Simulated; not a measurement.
# YF3 (Pnma): the gap up the ladder of methods, part 2 of 2

What gap does each level of theory give for YF3 (Pnma), and in what time?

Density functionals, hybrids and G0W0, plane waves, PAW. Known limits of the many-body steps: finite bands, screening cutoff and k mesh; no spin-orbit coupling in G0W0.

So far. Step 5 (r2SCAN on the 4×4×6 mesh): Over mesh and listed points the gap is 8.664 eV, direct, at k = (0.000, 0.000, 0.500). r2SCAN against PBE: 8.664 − 7.892 = +0.772 eV. The runs also differ in plane-wave cutoff (420 eV and 500 eV), so how much of this comes from the functional alone is not known. Step 6 (HSE06 on the 2×2×4 mesh): Over mesh and listed points the gap is 10.243 eV, direct, at k = Γ. HSE06 against LDA: 10.243 − 7.680 = +2.563 eV.

In doubt: masses and optical values from hybrid runs of this build are listed as unsure (step 10), which bears on the screening that GW takes from such a start.

**7. PBE0 on the 2×2×4 mesh**

PBE0 mixes in a quarter of exact exchange at all distances.

This step: DFT, PBE0, plane waves, PAW.

input.yaml

```yaml
crystal:
  lattice:
    - [6.3537, 0.0, 0.0]
    - [0.0, 6.8545, 0.0]
    - [0.0, 0.0, 4.3953]
  atoms:
    - { symbol: "Y", position: [0.3673, 0.25, 0.0591] }
    - { symbol: "Y", position: [0.1327, 0.75, 0.5591] }
    - { symbol: "Y", position: [0.8673, 0.25, 0.4409] }
    - { symbol: "Y", position: [0.6327, 0.75, 0.9409] }
    - { symbol: F, position: [0.5227, 0.25, 0.591] }
    - { symbol: F, position: [0.9773, 0.75, 0.091] }
    - { symbol: F, position: [0.0227, 0.25, 0.909] }
    - { symbol: F, position: [0.4773, 0.75, 0.409] }
    - { symbol: F, position: [0.1652, 0.0643, 0.3755] }
    - { symbol: F, position: [0.3348, 0.9357, 0.8755] }
    - { symbol: F, position: [0.6652, 0.4357, 0.1245] }
    - { symbol: F, position: [0.8348, 0.5643, 0.6245] }
    - { symbol: F, position: [0.8348, 0.9357, 0.6245] }
    - { symbol: F, position: [0.6652, 0.0643, 0.1245] }
    - { symbol: F, position: [0.3348, 0.5643, 0.8755] }
    - { symbol: F, position: [0.1652, 0.4357, 0.3755] }
kpoints:
  mp_grid: { grid: [2, 2, 4] }
  band_path:
    path:
      - [0.0, 0.0, 0.0]
      - [0.5, 0.0, 0.0]
      - [0.5, 0.5, 0.0]
      - [0.0, 0.5, 0.0]
      - [0.0, 0.0, 0.5]
      - [0.5, 0.0, 0.5]
      - [0.5, 0.5, 0.5]
      - [0.0, 0.5, 0.5]
    npoints: 1
hamiltonian:
  xc: pbe0
scf:
  occupations: { method: fixed }
  n_extra_bands: 9
output:
  forces: true
  stress: true
  eigenvalues: true
```

Command:

```bash
$ dft run input.yaml --threads 3 --pin off --max-ram 64512MiB --backend cuda --events-out ev --progress --plain --runs-dir out --devices 1 --max-vram 24GiB  # rebuilt from the run's record
```

Numbers of over 12 decimals in the logs are rounded to 6 here.

What it wrote:

```text
[...]
GPUs: using 1 of 1 available (devices: 1).
[...]
GPU FFT provider: cuFFT
GPU libraries: cuBLAS 13.8.2, cuFFT 12.4.0, cuSOLVER 12.3.4
Crystal: 16 atoms, lattice volume = 191.422 Å³
Basis set: ecut = 420 eV, 3753 PW (Γ), exchange–correlation on 90×96×60 points (8 copies of the dense FFT grid, shifted against one another)
[...]
--- Band table (eV; the first three rows and the last of 12) ---
  k-point 0: bands = [... 60 lower, 3.2822, 3.3415, 3.3811, 3.4417, 14.4568, 14.8468, 14.8867, 15.0062, ... 5 higher]
  k-point 1: bands = [... 60 lower, 3.0639, 3.2056, 3.3934, 3.3980, 14.6216, 14.8397, 14.8932, 14.9877, ... 5 higher]
  k-point 2: bands = [... 60 lower, 3.0556, 3.0556, 3.4374, 3.4374, 14.4901, 14.4901, 14.9453, 14.9453, ... 5 higher]
  k-point 11: bands = [... 60 lower, 3.2184, 3.2184, 3.2184, 3.2184, 14.8366, 14.8366, 14.8366, 14.8366, ... 5 higher]
[key lines of the parts left out:]
Free energy (F): -25137.056662 eV
Fermi energy:    3.441666 eV
P = ⅓ Tr σ = 0.8116 GPa (8.116 kbar)
```

It took 28 s on 1 × NVIDIA H100 80GB HBM3 (shared by 3 runs) with 3 threads of AMD EPYC 7R13 (Zen 3), shared host; peak memory 2.1 GiB; 60 s of CPU time.

This step gave:

```yaml
gap: 11.02 eV
valence_top_at: Γ
conduction_bottom_at: Γ
least_direct_gap: 11.02 eV
exact_exchange_fraction: 0.25
```

Over mesh and listed points the gap is 11.015 eV, direct, at k = Γ. PBE0 against HSE06: 11.015 − 10.243 = +0.772 eV, with the same mesh, files and cutoff, and both edges at the same k points. The program's warnings for this run: stress exchange threshold loose; stress scf threshold loose.

**8. DDH-PBE0 on the 2×2×4 mesh**

The input asks for a share of exact exchange of one over the crystal's ε∞, which the program works out first.

This step: DFT, dielectric-dependent PBE0 (fraction 1/eps_inf of PBE), plane waves, PAW.

Edit input.yaml of step 7 so:

```diff
@@ -22,2 +22,3 @@
     - { symbol: F, position: [0.1652, 0.4357, 0.3755] }
+  host: atoms
 kpoints:
@@ -36,3 +37,6 @@
 hamiltonian:
-  xc: pbe0
+  xc:
+    exchange: pbe
+    correlation: pbe
+    exx: { coeff: inverse_dielectric }
 scf:
@@ -44 +48,5 @@
   eigenvalues: true
+  write_density: true
+  write_potential: true
+  elf: true
+  volumetric_format: npy
```

What it wrote:

```text
[...]
the fraction of exact exchange is that of a crystal of Y4F12
GPUs: using 1 of 1 available (devices: 1).
[...]
a weight of exact exchange comes from the crystal, and the text's number only plans the run
Solving k-mesh 2×2×4 for the fraction of exact exchange
[...]
--- Band table (eV; the first three rows and the last of 12) ---
  k-point 0: bands = [... 60 lower, 2.2503, 2.3083, 2.3717, 2.4373, 14.9265, 15.3736, 15.4115, 15.5334, ... 5 higher]
  k-point 1: bands = [... 60 lower, 2.0259, 2.1862, 2.3677, 2.3685, 15.1340, 15.3676, 15.4193, 15.5093, ... 5 higher]
  k-point 2: bands = [... 60 lower, 2.0422, 2.0422, 2.4057, 2.4057, 15.0100, 15.0100, 15.4740, 15.4740, ... 5 higher]
  k-point 11: bands = [... 60 lower, 2.1846, 2.1846, 2.1846, 2.1846, 15.3651, 15.3651, 15.3651, 15.3651, ... 5 higher]
[key lines of the parts left out:]
Free energy (F): -25142.018348 eV
Fermi energy:    2.437319 eV
P = ⅓ Tr σ = -0.7830 GPa (-7.830 kbar)
```

Wall time 37 s (1 × NVIDIA H100 80GB HBM3 (shared by 3 runs) with 3 threads); peak memory 2.2 GiB; 76 s of CPU time.

This step gave:

```
gap                     : 12.49 eV
valence top at          : Γ
conduction bottom at    : k = Γ
least direct gap        : 12.49 eV
exact-exchange fraction : 0.3698
```

Over mesh and listed points the gap is 12.489 eV, direct, at k = Γ. DDH-PBE0 against PBE0: 12.489 − 11.015 = +1.474 eV, with the same mesh, files and cutoff, and both edges at the same k points. The program's warnings for this run: stress exchange threshold loose; stress scf threshold loose.

**9. G0W0@PBE, 2×2×4 mesh, 798 empty bands, screening to 150 eV**

G0W0 replaces the xc potential by a self-energy built once from the orbitals of the start. Levels are corrected in the window of bands that the input names, at points of the mesh.

This step: G0W0 on PBE, plane waves, PAW.

Edit input.yaml of step 8 so:

```diff
@@ -22,31 +22,13 @@
     - { symbol: F, position: [0.1652, 0.4357, 0.3755] }
-  host: atoms
 kpoints:
   mp_grid: { grid: [2, 2, 4] }
-  band_path:
-    path:
-      - [0.0, 0.0, 0.0]
-      - [0.5, 0.0, 0.0]
-      - [0.5, 0.5, 0.0]
-      - [0.0, 0.5, 0.0]
-      - [0.0, 0.0, 0.5]
-      - [0.5, 0.0, 0.5]
-      - [0.5, 0.5, 0.5]
-      - [0.0, 0.5, 0.5]
-    npoints: 1
 hamiltonian:
-  xc:
-    exchange: pbe
-    correlation: pbe
-    exx: { coeff: inverse_dielectric }
+  xc: pbe
 scf:
   occupations: { method: fixed }
-  n_extra_bands: 9
-output:
-  forces: true
-  stress: true
-  eigenvalues: true
-  write_density: true
-  write_potential: true
-  elf: true
-  volumetric_format: npy
+gw:
+  n_empty_bands: 798
+  ecut_chi: 150.0
+  qp_bands: [v4, c4]
+  qp_kpoints: band_edges
+  screening: { model: contour_deformation }
```

What it wrote:

```text
GPUs: using 1 of 1 available (devices: 1).
[...]
GPU FFT provider: cuFFT
GPU libraries: cuBLAS 13.8.2, cuFFT 12.4.0, cuSOLVER 12.3.4
Crystal: 16 atoms, lattice volume = 191.422 Å³
Basis set: ecut = 420 eV, 3753 PW (Γ)
Bands: 80, of which v1, the nominal top of the filled ones, is band 64 counted from 1 (63 counted from 0)
Symmetry: 8 space group operations
[...]
k-points: 12 of 16
[...]
0    68     13.9275   -10.8478    -4.4497   -17.1152  0.8438    15.7695    15.7452  root
[...]
11    65     13.7585   -10.0171    -4.5853   -16.3905  0.8467    15.5701    15.5465  root
    11    66     13.7585   -10.0171    -4.5853   -16.3905  0.8467    15.5701    15.5465  root
    11    67     13.7585   -10.0171    -4.5853   -16.3905  0.8467    15.5701    15.5465  root
    11    68     13.7585   -10.0171    -4.5853   -16.3905  0.8467    15.5701    15.5465  root
[key lines of the parts left out:]
SCF converged after 6 iterations
Free energy (F): -25127.449351 eV
Fermi energy:    5.538517 eV
```

Wall time 23 s (1 × NVIDIA H100 80GB HBM3 (shared by 3 runs) with 3 threads); peak memory 2.5 GiB.

This step gave:

| Quantity | Value |
| --- | --- |
| bands summed | 862 |
| RPA ε∞ on this mesh (eigenvalues) | 2.538, 2.594, 2.672 |
| plane waves in the screening matrix | 793 |
| G0W0 gap over the corrected points | 11.24 eV |
| k of the valence top | 0, 0, 0 |
| k of the conduction bottom | 0, 0, 0 |
| starting gap on the mesh | 7.892 eV |
| Z at the valence top | 0.7882 |
| Z at the conduction bottom | 0.8604 |
| least direct G0W0 gap over the corrected points | 11.24 eV |

Over all 12 irreducible mesh points the G0W0 gap is 11.239 eV, direct, at k = Γ. The PBE gap of this run on the mesh is 7.892 eV. Other states bound it: the two that bound the G0W0 gap lie 8.000 eV apart in PBE, so state for state the correction is 11.239 − 8.000 = +3.239 eV, while gap against gap it is 11.239 − 7.892 = +3.347 eV.

**10. G0W0@HSE06, 2×2×4 mesh, 798 empty bands, screening to 150 eV**

This step: G0W0 on HSE06, plane waves, PAW.

Edit input.yaml of step 9 so:

```diff
@@ -25,3 +25,3 @@
 hamiltonian:
-  xc: pbe
+  xc: hse06
 scf:
```

What it wrote:

```text
GPUs: using 1 of 1 available (devices: 1).
[...]
GPU FFT provider: cuFFT
GPU libraries: cuBLAS 13.8.2, cuFFT 12.4.0, cuSOLVER 12.3.4
Crystal: 16 atoms, lattice volume = 191.422 Å³
Basis set: ecut = 420 eV, 3753 PW (Γ)
Bands: 80, of which v1, the nominal top of the filled ones, is band 64 counted from 1 (63 counted from 0)
Symmetry: 8 space group operations
[...]
k-points: 12 of 16
[...]
0    67     14.5058   -10.1246    -4.0850   -15.6510  0.8759    15.9566    15.9472  root
     0    68     14.6219   -10.3286    -4.0328   -15.8234  0.8726    16.0941    16.0839  root
[...]
11    65     14.4543    -9.5887    -4.1447   -15.1546  0.8748    15.8850    15.8754  root
    11    66     14.4543    -9.5887    -4.1447   -15.1546  0.8748    15.8850    15.8754  root
    11    67     14.4543    -9.5887    -4.1447   -15.1546  0.8748    15.8850    15.8754  root
    11    68     14.4543    -9.5887    -4.1447   -15.1546  0.8748    15.8850    15.8754  root
[key lines of the parts left out:]
Free energy (F): -25136.572959 eV
Fermi energy:    3.852735 eV
```

It took 1.9 min on 1 × NVIDIA H100 80GB HBM3 (shared by 3 runs) with 3 threads; peak memory 3.1 GiB; 2.8 min of CPU time.

This step gave:

- bands summed: 862
- RPA ε∞ on this mesh (eigenvalues): 2.207, 2.252, 2.305
- plane waves in the screening matrix: 793
- G0W0 gap over the corrected points: 12.16 eV
- k of the valence top: 0, 0, 0
- k of the conduction bottom: 0, 0, 0
- starting gap on the mesh: 10.24 eV
- Z at the valence top: 0.8226
- Z at the conduction bottom: 0.8864
- least direct G0W0 gap over the corrected points: 12.16 eV

Over all 12 irreducible mesh points the G0W0 gap is 12.160 eV, direct, at k = Γ. The HSE06 gap of this run on the mesh is 10.243 eV. The two states that bound the G0W0 gap lie that far apart at the start, so the correction of the gap is 12.160 − 10.243 = +1.917 eV. G0W0@HSE06 against G0W0@PBE with 862 bands: 12.160 − 11.239 = +0.921 eV, with the same mesh, files and cutoffs, and both edges at the same k points.

**11. G0W0@LDA, 2×2×4 mesh, 798 empty bands, screening to 150 eV**

This step: G0W0 on LDA, plane waves, PAW.

Edit input.yaml of step 10 so:

```diff
@@ -25,3 +25,3 @@
 hamiltonian:
-  xc: hse06
+  xc: lda
 scf:
```

What it wrote:

```text
GPUs: using 1 of 1 available (devices: 1).
[...]
GPU FFT provider: cuFFT
GPU libraries: cuBLAS 13.8.2, cuFFT 12.4.0, cuSOLVER 12.3.4
Crystal: 16 atoms, lattice volume = 191.422 Å³
Basis set: ecut = 420 eV, 3753 PW (Γ)
Bands: 80, of which v1, the nominal top of the filled ones, is band 64 counted from 1 (63 counted from 0)
Symmetry: 8 space group operations
[...]
k-points: 12 of 16
[...]
0    68     13.4045   -10.8426    -4.5160   -17.4861  0.8422    15.5660    15.5319  root
[...]
11    65     13.2325    -9.9121    -4.6700   -16.6992  0.8456    15.3836    15.3496  root
    11    66     13.2325    -9.9121    -4.6700   -16.6992  0.8456    15.3836    15.3496  root
    11    67     13.2325    -9.9121    -4.6700   -16.6992  0.8456    15.3836    15.3496  root
    11    68     13.2325    -9.9121    -4.6700   -16.6992  0.8456    15.3836    15.3496  root
[key lines of the parts left out:]
SCF converged after 7 iterations
Free energy (F): -24541.370907 eV
Fermi energy:    5.123785 eV
```

Run time: 27 s. Hardware: 1 × NVIDIA H100 80GB HBM3 (shared by 3 runs) with 3 threads; peak memory 2.5 GiB.

Numbers from this step:

| Property | Result |
| --- | --- |
| bands summed | 862 |
| RPA ε∞ on this mesh (eigenvalues) | 2.604, 2.660, 2.740 |
| plane waves in the screening matrix | 793 |
| G0W0 gap over the corrected points | 11.22 eV |
| k of the valence top | 0, 0, 0 |
| k of the conduction bottom | 0, 0, 0 |
| starting gap on the mesh | 7.680 eV |
| Z at the valence top | 0.7855 |
| Z at the conduction bottom | 0.8612 |
| least direct G0W0 gap over the corrected points | 11.22 eV |

Over all 12 irreducible mesh points the G0W0 gap is 11.219 eV, direct, at k = Γ. The LDA gap of this run on the mesh is 7.680 eV. Other states bound it: the two that bound the G0W0 gap lie 7.741 eV apart in LDA, so state for state the correction is 11.219 − 7.741 = +3.478 eV, while gap against gap it is 11.219 − 7.680 = +3.539 eV. G0W0@LDA against G0W0@HSE06 with 862 bands: 11.219 − 12.160 = −0.941 eV, with the same mesh, files and cutoffs, and both edges at the same k points.

**12. Gap and time by level**

Each gap is the least one over the points named; times are wall times on shared hosts, not benchmarks. A G0W0 time includes the run's own self-consistent start. Runs with listed points see these and the mesh alone, so an edge that moves elsewhere is missed. Rows marked * are further runs, not shown as steps, whose inputs differ from the G0W0 step on the same start in the columns given; solver thresholds can differ too.

| level | mesh | files, cutoff | bands summed, screening | points | gap (eV) | valence top | conduction bottom | least direct gap (eV) | time |
| --- | --- | --- | --- | --- | --- | --- | --- | --- | --- |
| LDA | 4×4×6 | soft_2 PAW, 420 eV | - | mesh and listed points | 7.680 | (0.000, 0.000, 0.500) | Γ | 7.741 | 5.1 s |
| PBE | 4×4×6 | soft_2 PAW, 420 eV | - | mesh and path | 7.892 | (0.000, 0.000, 0.500) | (0.000, 0.000, 0.500) | 7.892 | 6.4 s |
| PBE+SOC | 4×4×6 | soft_2 PAW, 420 eV | - | mesh and listed points | 7.892 | (0.000, 0.000, 0.500) | (0.000, 0.000, 0.500) | 7.892 | 9.7 s |
| r2SCAN | 4×4×6 | soft_2 PAW, 500 eV | - | mesh and listed points | 8.664 | (0.000, 0.000, 0.500) | (0.000, 0.000, 0.500) | 8.664 | 6 s |
| HSE06 | 2×2×4 | soft_2 PAW, 420 eV | - | mesh and listed points | 10.243 | Γ | Γ | 10.243 | 43 s |
| PBE0 | 2×2×4 | soft_2 PAW, 420 eV | - | mesh and listed points | 11.015 | Γ | Γ | 11.015 | 28 s |
| DDH-PBE0 | 2×2×4 | soft_2 PAW, 420 eV | - | mesh and listed points | 12.489 | Γ | Γ | 12.489 | 37 s |
| G0W0@PBE* | 2×2×4 | soft_2 PAW, 420 eV | 346, 75 eV | all 12 irreducible mesh points | 11.276 | Γ | Γ | 11.276 | 11 s |
| G0W0@PBE | 2×2×4 | soft_2 PAW, 420 eV | 862, 150 eV | all 12 irreducible mesh points | 11.239 | Γ | Γ | 11.239 | 23 s |
| G0W0@HSE06 | 2×2×4 | soft_2 PAW, 420 eV | 862, 150 eV | all 12 irreducible mesh points | 12.160 | Γ | Γ | 12.160 | 1.9 min |
| G0W0@LDA | 2×2×4 | soft_2 PAW, 420 eV | 862, 150 eV | all 12 irreducible mesh points | 11.219 | Γ | Γ | 11.219 | 27 s |

**13. Results**

* LDA, over mesh and listed points: 7.680 eV
* PBE, over mesh and path: 7.892 eV
* PBE+SOC, over mesh and listed points: 7.892 eV
* r2SCAN, over mesh and listed points: 8.664 eV
* HSE06, over mesh and listed points: 10.243 eV
* PBE0, over mesh and listed points: 11.015 eV
* DDH-PBE0, over mesh and listed points: 12.489 eV
* G0W0@PBE (862 bands, 2×2×4), over all 12 irreducible mesh points: 11.239 eV
* G0W0@HSE06, over all 12 irreducible mesh points: 12.160 eV
* G0W0@LDA, over all 12 irreducible mesh points: 11.219 eV
* known limits: finite bands, screening cutoff and k mesh; no spin-orbit coupling in G0W0

In words: The rows run from 7.680 eV (LDA) to 12.489 eV (DDH-PBE0). They differ in mesh, plane-wave cutoff, bands and screening cutoff of G0W0 and the points over which the gap was sought as well as in level, so only pairs that share these are like for like. PBE+SOC against PBE: 7.892 − 7.892 = +0.000 eV, with the same mesh, set of files (read in its fully relativistic form for the spin-orbit run) and cutoff, and both edges at the same k points. The spin-orbit run sees mesh and listed points alone, so its gap is an upper bound: the coupling can move an edge off these points, and the change over the zone, its sign included where it is small, is not known. PBE0 against HSE06: 11.015 − 10.243 = +0.772 eV, with the same mesh, files and cutoff, and both edges at the same k points. DDH-PBE0 against PBE0: 12.489 − 11.015 = +1.474 eV, with the same mesh, files and cutoff, and both edges at the same k points. G0W0@HSE06 against G0W0@PBE with 862 bands: 12.160 − 11.239 = +0.921 eV, with the same mesh, files and cutoffs, and both edges at the same k points. G0W0@LDA against G0W0@HSE06 with 862 bands: 11.219 − 12.160 = −0.941 eV, with the same mesh, files and cutoffs, and both edges at the same k points. The dielectric-dependent hybrid took 0.370 of exact exchange, against 0.25 in PBE0. G0W0@PBE (862 bands, 2×2×4) moves the gap of its own start on the mesh by 11.239 − 7.892 = +3.347 eV, with other states at the edges (they lie 8.000 eV apart at the start). Both edges that PBE shows over mesh and path lie at k points where levels were corrected. G0W0 has the valence top and conduction bottom at another k point than that. Levels at other points were not corrected, so a lower G0W0 gap elsewhere in the zone is not ruled out. G0W0@HSE06 moves the gap of its own start on the mesh by 12.160 − 10.243 = +1.917 eV, between the same two levels. Both edges that HSE06 shows over mesh and listed points lie at k points where levels were corrected. Levels at other points were not corrected, so a lower G0W0 gap elsewhere in the zone is not ruled out. G0W0@LDA moves the gap of its own start on the mesh by 11.219 − 7.680 = +3.539 eV, with other states at the edges (they lie 7.741 eV apart at the start). Both edges that LDA shows over mesh and listed points lie at k points where levels were corrected. G0W0 has the valence top at another k point than that. Levels at other points were not corrected, so a lower G0W0 gap elsewhere in the zone is not ruled out. What spin-orbit coupling does to the G0W0 levels was not computed, so no sum with the G0W0 gap is formed. For G0W0@PBE: from 346 bands and 75 eV to 862 bands and 150 eV the gap moves by 11.239 − 11.276 = −0.037 eV; bands and screening cutoff rise together, so their parts are not told apart. Two runs can't test a law of convergence, so the limit is not known. The other G0W0 rows are shown at one basis each (862 bands), so their distance from the limit is not known here. The G0W0 runs are scalar-relativistic. No pair of G0W0 runs that differ in the mesh alone is shown (2×2×4 is a supercell whose nearest images lie 13 Å apart), so the error from the mesh is not known here. G0W0 is shown with one set of atomic data (soft_2 PAW), so the error from the files is not known here.

[Paths, hosts, dates, memory and timing lines, banners, echoed tables and standing remarks are left out of the program output.]

[Logs are printed without paths, hosts, clocks, repeated set-up lines and the standing remarks that a program may print on its own settings, such as how far it seeks lower states.]

[Runs of the session that timed out or met a known fault of the program may be left out.]

[Cells called generated may have been cut or substituted from an entry of the Crystallography Open Database or the Materials Project.]

[Hosts, paths, dates, database ids (printed as entryN), source tags and the programs' standing remarks are cut or masked in the printed files.]

[Where an RPA ε∞ is given, it is that of the G0W0 mesh and is not shown converged in it. Names of k-points follow the symmetry that the program found, which can be lower than the space group named. Band edges on a path are those of the sampled points; other points can move an edge, and change direct to indirect where valleys lie close.]

[Hybrid gaps are those of their k-mesh and are not shown converged in it.]
